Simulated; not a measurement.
# The self-interstitial Cl_i (8-fold void) in NaCl (Fm-3m) at charge 0

Wanted: the geometry of Cl_i (8-fold void) at charge 0 in NaCl (Fm-3m), and the states that it brings. We take a cell of 54 host atoms with 1 Cl put in.

Calculated with an electronic-structure code; plane-wave PAW DFT, PBEsol and r2SCAN; relaxation and single points of a defect supercell.

This is a report of a sequence of runs, with most program output left out.

## (1) The starting structure

The cell holds 55 atoms: 27 Na and 28 Cl. Cell: a = 11.883 Å, b = 11.883 Å, c = 11.883 Å, α = 60.0°, β = 60.0°, γ = 60.0°. It derives from NaCl (space group Fm-3m). Nearest the centre at fractional (0.250, 0.250, 0.917): Cl55 at 0.00 Å, Na25 at 2.43 Å, Cl2 at 2.43 Å, Na19 at 2.43 Å, Na7 at 2.43 Å, Cl12 at 2.43 Å, Cl24 at 2.43 Å, Na29 at 2.43 Å.

Structure file:

```xyz
55
Lattice="0.0000 8.4029 8.4029 8.4029 0.0000 8.4029 8.4029 8.4029 0.0000" Properties=species:S:1:pos:R:3 pbc="T T T"
Na    0.0000    0.0000    0.0000
Cl    2.8010    2.8010    2.8010
Na    2.8010    2.8010    0.0000
Cl    5.6019    5.6019    2.8010
Na    5.6019    5.6019    0.0000
Cl    8.4029    8.4029    2.8010
Na    2.8010    0.0000    2.8010
Cl    5.6019    2.8010    5.6019
Na    5.6019    2.8010    2.8010
Cl    8.4029    5.6019    5.6019
Na    8.4029    5.6019    2.8010
Cl   11.2038    8.4029    5.6019
Na    5.6019    0.0000    5.6019
Cl    8.4029    2.8010    8.4029
Na    8.4029    2.8010    5.6019
Cl   11.2038    5.6019    8.4029
Na   11.2038    5.6019    5.6019
Cl   14.0048    8.4029    8.4029
Na    0.0000    2.8010    2.8010
Cl    2.8010    5.6019    5.6019
Na    2.8010    5.6019    2.8010
Cl    5.6019    8.4029    5.6019
Na    5.6019    8.4029    2.8010
Cl    8.4029   11.2038    5.6019
Na    2.8010    2.8010    5.6019
Cl    5.6019    5.6019    8.4029
Na    5.6019    5.6019    5.6019
Cl    8.4029    8.4029    8.4029
Na    8.4029    8.4029    5.6019
Cl   11.2038   11.2038    8.4029
Na    5.6019    2.8010    8.4029
Cl    8.4029    5.6019   11.2038
Na    8.4029    5.6019    8.4029
Cl   11.2038    8.4029   11.2038
Na   11.2038    8.4029    8.4029
Cl   14.0048   11.2038   11.2038
Na    0.0000    5.6019    5.6019
Cl    2.8010    8.4029    8.4029
Na    2.8010    8.4029    5.6019
Cl    5.6019   11.2038    8.4029
Na    5.6019   11.2038    5.6019
Cl    8.4029   14.0048    8.4029
Na    2.8010    5.6019    8.4029
Cl    5.6019    8.4029   11.2038
Na    5.6019    8.4029    8.4029
Cl    8.4029   11.2038   11.2038
Na    8.4029   11.2038    8.4029
Cl   11.2038   14.0048   11.2038
Na    5.6019    5.6019   11.2038
Cl    8.4029    8.4029   14.0048
Na    8.4029    8.4029   11.2038
Cl   11.2038   11.2038   14.0048
Na   11.2038   11.2038   11.2038
Cl   14.0048   14.0048   14.0048
Cl    9.8034    9.8034    4.2014
```

Known beforehand: the electronic dielectric constant, 2.56, and the static one, 6.02, from a response run on this crystal (DFPT, PBEsol) at that run's own cell.

The cell's shortest repeat is 11.9 Å.

Spin is on, and the cell's moment is fixed at 1 μB.

## (2) Geometry, PBEsol

Random displacements of about 0.05 Å break the site symmetry at the start, so that the relaxation can reach a distorted minimum if there is one. Forces are taken at one point at (¼, ¼, ¼). The electron count is odd, so at least one spin is unpaired; this run locks the moment at 1 μB.

q0_M1.relax/input.yaml

```yaml
crystal:
  lattice:
    - [0.0, 2.80096063, 2.80096063]
    - [2.80096063, 0.0, 2.80096063]
    - [2.80096063, 2.80096063, 0.0]
  atoms:
    - { symbol: Na, position: [0.0, 0.0, 0.0] }
    - { symbol: Cl, position: [0.5, 0.5, 0.5] }
  supercell: [3, 3, 3]
  defects: [{ interstitial: { symbol: Cl, position: [0.25, 0.25, 0.916667] } }]
basis:
  ecutwfc: 420
  xc_grid: 2
hamiltonian:
  xc: pbesol
  pseudopotentials: { kind: paw, paw: { folder: soft_1 }, xc_functional: pbe }
kpoints:
  mp_grid: { grid: [1, 1, 1], shift: [0.25, 0.25, 0.25] }
magnetization:
  spin_polarized: true
  initial_magnetization: 1
  spin_locking: { lock_magnetization: hard }
scf:
  occupations: { method: fixed }
  max_iter: 100
output:
  forces: true
  charged_corrections: { epsilon: 2.56, static_epsilon: 6.02 }
relax:
  f_tol: 0.02
  max_steps: 80
  random_displacement: { amplitude: 0.05, seed: 4923 }
checkpoint:
  write: "../q0_M1.relax.run"
  compress: false
  write_wavefunctions: true
  write_every: 100000
```

Command:

```bash
> dft run input.yaml --threads 4 --pin off --max-ram 7536MiB --backend cpu --events-out ev --progress --plain --runs-dir out
```

The job ended after 2.9 min (4 threads of Intel Xeon 6975P-C (Granite Rapids), shared host; peak memory 3.5 GiB; 11 min of CPU time).

Step by step:

| step | energy less that of the first step (eV) | largest force component (eV/Å) |
| --- | --- | --- |
| 1 | 0.0000 | 2.4493 |
| 2 | -2.2165 | 1.1715 |
| 3 | -3.1881 | 0.5205 |
| 4 | -3.5090 | 0.3128 |
| 5 | -3.6402 | 0.1390 |
| 6 | -3.7215 | 0.1211 |
| 7 | -3.7807 | 0.0600 |
| 8 | -3.7949 | 0.0642 |
| 9 | -3.7952 | 0.0660 |
| 10 | -3.7963 | 0.0391 |
| 11 | -3.8002 | 0.0411 |
| 12 | -3.8178 | 0.1076 |
| 13 | -3.8595 | 0.1199 |
| 14 | -3.8845 | 0.1206 |
| 15 | -3.8929 | 0.0469 |
| 16 | -3.8934 | 0.0047 |

The atoms that moved most (Å, from the sites as typed, ahead of the random displacement):

| atom | dx | dy | dz | length |
| --- | --- | --- | --- | --- |
| Cl55 | -0.504 | 0.504 | 1.374 | 1.547 |
| Cl24 | -0.925 | 0.925 | -0.024 | 1.308 |
| Na41 | -0.356 | -0.213 | -0.027 | 0.416 |
| Na37 | 0.213 | 0.355 | -0.023 | 0.415 |
| Na29 | -0.112 | -0.396 | -0.028 | 0.412 |
| Na25 | 0.396 | 0.112 | -0.024 | 0.412 |
| Cl12 | 0.187 | -0.187 | -0.026 | 0.266 |
| Cl54 | -0.175 | 0.175 | -0.025 | 0.249 |

The largest force component ends at 0.0047 eV/Å, within the tolerance of 0.02 eV/Å. The energy fell by 3.89 eV, counted from the randomly displaced start.

Neighbours of Cl55 at the end:

```
atom  distance (Å)
Na25         2.512
Na29         2.512
Cl24         2.576
Na19         2.893
Na47         2.896
Cl12         2.958
 Cl2         3.544
Cl28         3.545
 Cl6         3.546
Cl30         3.548
```

## (3) Single point

The relaxed structure is kept and the sampling changed to a 2×2×2 shifted mesh. This run also reports how far each state near the gap is spread, and the spin density at the nuclei.

The sampling is now a 2×2×2 shifted mesh.

q0_M1.point/input.yaml

```yaml
crystal:
  checkpoint: "../q0_M1.relax.run"
  host: checkpoint
basis:
  ecutwfc: 420
  xc_grid: 2
hamiltonian:
  xc: pbesol
  pseudopotentials: { kind: paw, paw: { folder: soft_1 }, xc_functional: pbe }
kpoints:
  mp_grid: { grid: [2, 2, 2], shift: [0.5, 0.5, 0.5] }
magnetization:
  spin_polarized: true
  initial_magnetization: 1
  spin_locking: { lock_magnetization: hard }
scf:
  occupations: { method: fermi_dirac, width: 0.01 }
  max_iter: 100
output:
  forces: true
  eigenvalues: true
  charged_corrections:
    epsilon: 2.56
    static_epsilon: 6.02
    defect_position: [0.25, 0.25, 0.916667]
  eigenstates: { localisation: true }
  populations: true
  efg: {}
checkpoint:
  read: "../q0_M1.relax.run"
  write: "../q0_M1.point.run"
  compress: false
  write_wavefunctions: false
  write_every: 100000
```

Run time: 77 s. Hardware: 4 threads; peak memory 6 GiB.

Under PBEsol at a 2×2×2 shifted mesh the largest force component on this structure is 0.17 eV/Å, so it isn't at rest in these settings.

States next to the filling edge at the first k-point, on the run's own zero (eigenstates.tsv). The participation number counts the atoms that a state is spread over, of 55; bands count from 0.

```csv
spin,band,energy (eV),occupation,participation,largest share on,share
down,213,1.190,1.00,21.6,Cl48,0.10
down,214,1.204,1.00,15.4,Cl12,0.13
down,215,1.223,1.00,9.4,Cl24,0.21
down,216,1.262,1.00,24.3,Cl16,0.06
down,217,1.333,1.00,18.2,Cl2,0.09
down,218,1.520,1.00,5.9,Cl24,0.29
down,219,3.560,0.00,3.6,Cl24,0.35
down,220,6.627,0.00,53.1,Na39,0.02
down,221,7.846,0.00,53.5,Na39,0.02
down,222,8.280,0.00,51.1,Cl32,0.03
down,223,8.325,0.00,50.0,Cl12,0.03
up,214,1.172,1.00,18.7,Cl48,0.08
up,215,1.178,1.00,28.6,Cl18,0.05
up,216,1.248,1.00,23.8,Cl18,0.06
up,217,1.314,1.00,19.8,Cl2,0.08
up,218,1.418,1.00,7.1,Cl24,0.24
up,219,2.943,1.00,4.0,Cl24,0.31
up,220,6.623,0.00,53.1,Na39,0.02
up,221,7.843,0.00,53.5,Na39,0.02
up,222,8.278,0.00,51.0,Cl32,0.03
up,223,8.317,0.00,50.0,Cl12,0.03
up,224,8.326,0.00,50.3,Cl54,0.03
```

Under PBEsol at the first k-point of a 2×2×2 shifted mesh, the highest filled state is spin up, spread over 4 of 55 atoms, and the lowest empty one, 0.62 eV above it, is spin down, spread over 4 of 55 atoms.

Valence electrons by atom (Löwdin), nearest atoms first, with the excess over far atoms of the same element, which can also hold differences between inequivalent host sites (the log counts sites from 0):

```
atom  distance from the centre (Å)  electrons  excess
Cl55                          1.55      7.383  -0.259
Na19                          2.31      8.306  -0.009
 Na7                          2.44      8.311  -0.003
 Cl6                          2.49      7.647   0.006
 Cl2                          2.49      7.647   0.006
Cl12                          2.63      7.591  -0.050
Na29                          2.72      8.314   0.000
Na25                          2.72      8.314   0.000
```

The largest moments in the atoms' spheres: Cl24 0.34, Cl55 0.33, Cl54 0.11, Cl12 0.09, Na13 0.00, Na17 0.00 μB.

Isotropic hyperfine couplings from the contact spin densities (Fermi contact term with core polarisation, no dipolar part), the largest:

```
atom  isotope  distance from the centre (Å)  contact spin density (e/Å³)  A (MHz)
Cl55     35Cl                          1.55                        0.654     42.5
Cl24     35Cl                          3.57                        0.572     37.2
Cl54     35Cl                          5.86                        0.478     31.1
Cl12     35Cl                          2.63                        0.409     26.6
Na13     23Na                          4.70                       0.0144      2.5
Na17     23Na                          4.70                       0.0144      2.5
Na47     23Na                          4.44                      -0.0104     -1.8
Na19     23Na                          2.31                      -0.0104     -1.8
Na37     23Na                          4.91                     -0.00839     -1.5
Na41     23Na                          4.91                     -0.00837     -1.5
```

## (4) Single point on the relaxed structure, r2SCAN

r2SCAN on the same structure is run to see how far the result rests on the functional, though not on the errors that semilocal functionals share; the sampling changes too, to one point at (¼, ¼, ¼), so differences hold both changes. This run also reports how far each state near the gap is spread, and the spin density at the nuclei.

The sampling is now one point at (¼, ¼, ¼).

q0_M1.r2scan/input.yaml

```yaml
crystal:
  checkpoint: "../q0_M1.relax.run"
  host: checkpoint
basis:
  ecutwfc: 500
  xc_grid: 2
hamiltonian:
  xc: r2scan
  pseudopotentials: { kind: paw, paw: { folder: soft_1 } }
kpoints:
  mp_grid: { grid: [1, 1, 1], shift: [0.25, 0.25, 0.25] }
magnetization:
  spin_polarized: true
  initial_magnetization: 1
  spin_locking: { lock_magnetization: hard }
scf:
  occupations: { method: fermi_dirac, width: 0.01 }
  max_iter: 100
output:
  forces: true
  eigenvalues: true
  charged_corrections:
    epsilon: 2.56
    static_epsilon: 6.02
    defect_position: [0.25, 0.25, 0.916667]
  eigenstates: { localisation: true }
  populations: true
  efg: {}
  band_densities: [{ bands: [v1, v1] }, { bands: [c1, c1] }]
  write_density: true
  write_potential: true
  volumetric_format: npy
checkpoint:
  write: "../q0_M1.r2scan.run"
  compress: false
  write_wavefunctions: false
  write_every: 100000
```

It took 60 s on 4 threads; peak memory 4.7 GiB; 3.8 min of CPU time.

Under r2SCAN at one point at (¼, ¼, ¼) the largest force component on this structure is 0.08 eV/Å.

Under r2SCAN at one point at (¼, ¼, ¼), the highest filled state is spin up, spread over 4 of 55 atoms, and the lowest empty one, 1.05 eV above it, is spin down, spread over 3 of 55 atoms.

The largest moments in the atoms' spheres: Cl24 0.35, Cl55 0.34, Cl54 0.13, Cl12 0.11, Na47 0.00, Na19 0.00 μB.

Isotropic hyperfine couplings from the contact spin densities (Fermi contact term with core polarisation, no dipolar part), the largest:

```csv
atom,isotope,distance from the centre (Å),contact spin density (e/Å³),A (MHz)
Cl55,35Cl,1.55,1.17,76.0
Cl24,35Cl,3.57,1.12,73.0
Cl54,35Cl,5.86,0.567,36.8
Cl12,35Cl,2.63,0.472,30.7
Na37,23Na,4.91,-0.0150,-2.6
```

Spin density in the ac plane at fractional y = 0.250, through the centre, with atoms of Cl within 0.45 Å of it.

Ten even steps from '0' (-0.01 e/Å³) to '9' (0.22 e/Å³), each cell a mean:
```
000000000000000000000000000000000
000000000000000000000000000000000
000000000000022100000000000000000
000000000000059510000000000000000
000000000000039820000000000000000
000000000000002310000000000000000
000000000000000000000000000000000
000000000000000000000000000000000
000000000000000000000000000000000
000000000000000000000000000000000
000000000000000000000000000000000
000000000000000000000000000000000
000000000000000000000000000000000
000000000000000000000000000000000
000000000000000000000000000000000
000000000000000000000000000000000
000000000000000000000000000000000
000000000000000000000000000000000
000000000000000000000000000000000
000000000000000000000000000000000
000000000000000000000000000000000
000000000000000000000000000000000
000000000000000000000000000000000
000000000000000000000000000000000
```
Columns run along a (11.9 Å), rows up along c (11.9 Å). Atoms in or near the plane, at fractional coordinates: Cl at (0.39, 0.83).

From the caveats of place-levels on the PBEsol run of this state at a 2×2×2 shifted mesh, each cut to its opening words:

- charge 0 (1 μB): its alignment with the host at atomic sites is doubtful: a part of the defect, Cl at [0.6087, 0.0553, 0.8348], stands 3.57 Å off the defect's place or the [...]
- charge 0 (1 μB): its alignment with the host at atomic sites is doubtful: the mean over the far sites moves by +0.0607 eV from their farther parts to their nearer, more than [...]
- charge 0 (1 μB): its displacements don't fall off away from the defect: farther atoms stand 0.083 Å off the host's places

## (5) What came out

| Quantity | Value |
| --- | --- |
| charge | 0 |
| total moment | 1.00 μB, locked in the input |
| energy gained in the first finished relaxation of this state as set up | 3.89 eV, from the start as set up |
| largest displacement from the places given at the start (PBEsol) | 1.55 Å |
| neighbours of Cl55 (PBEsol) | Na 2.51, Na 2.51, Cl 2.58, Na 2.89, Na 2.90, Cl 2.96 Å |
| highest filled state at the first k-point (PBEsol, 2×2×2 shifted mesh) | spin up, spread over 4 of 55 atoms |
| lowest empty state at the first k-point (PBEsol, 2×2×2 shifted mesh) | 0.62 eV above it, spin down, spread over 4 of 55 atoms |
| largest moment in an atom's sphere (PBEsol, 2×2×2 shifted mesh) | 0.34 μB on Cl24; 1 other comes within a tenth of that |
| highest filled state at the first k-point (r2SCAN, one point at (¼, ¼, ¼)) | spin up, spread over 4 of 55 atoms |
| lowest empty state at the first k-point (r2SCAN, one point at (¼, ¼, ¼)) | 1.05 eV above it, spin down, spread over 3 of 55 atoms |
| largest moment in an atom's sphere (r2SCAN, one point at (¼, ¼, ¼)) | 0.35 μB on Cl24; 1 other comes within a tenth of that |
| largest contact hyperfine coupling (r2SCAN, one point at (¼, ¼, ¼)) | 76 MHz (35Cl, Cl55) |

In words: At charge 0 the cell relaxes by 3.89 eV from its start (a figure that depends in part on that start) in its first finished relaxation; after the last one (PBEsol) atoms stand up to 1.55 Å from the places given at the start; at the first k-point (PBEsol, 2×2×2 shifted mesh) the highest filled state is spread over 4 of 55 atoms and the lowest empty one lies 0.62 eV above it. place-levels (PBEsol) holds charge 0 at 1 μB, and puts (+1/0) at 1.48 eV and (0/−1) at 2.28 eV above the valence top, with a gap of 5.01 eV. The energy fell by 3.893 eV from the randomly displaced start; against the sites as typed, Cl55 ends farthest off, by 1.55 Å. Cl55 ends 1.55 Å from where it was put, so the defect's name tells the start alone. Under PBEsol at a 2×2×2 shifted mesh the largest force component on this structure is 0.17 eV/Å, so it isn't at rest in these settings. Limits (PBEsol results): PBEsol makes the gap too small and tends to spread out bound carriers; force components of up to 0.17 eV/Å remain in a run at the final settings.

[Logs are printed without paths, hosts, clocks, repeated set-up lines and the standing remarks that a program may print on its own settings, such as how far it seeks lower states.]

[Hosts, paths, dates, database ids (printed as entryN), source tags and the programs' standing remarks are cut or masked in the printed files.]

[A defect's name tells the site on which it was built; relaxed atoms can leave that site.]

[For some hosts the program warned that the k-mesh of the response run may be too coarse for force constants and the static dielectric constant; such warnings are not shown here.]
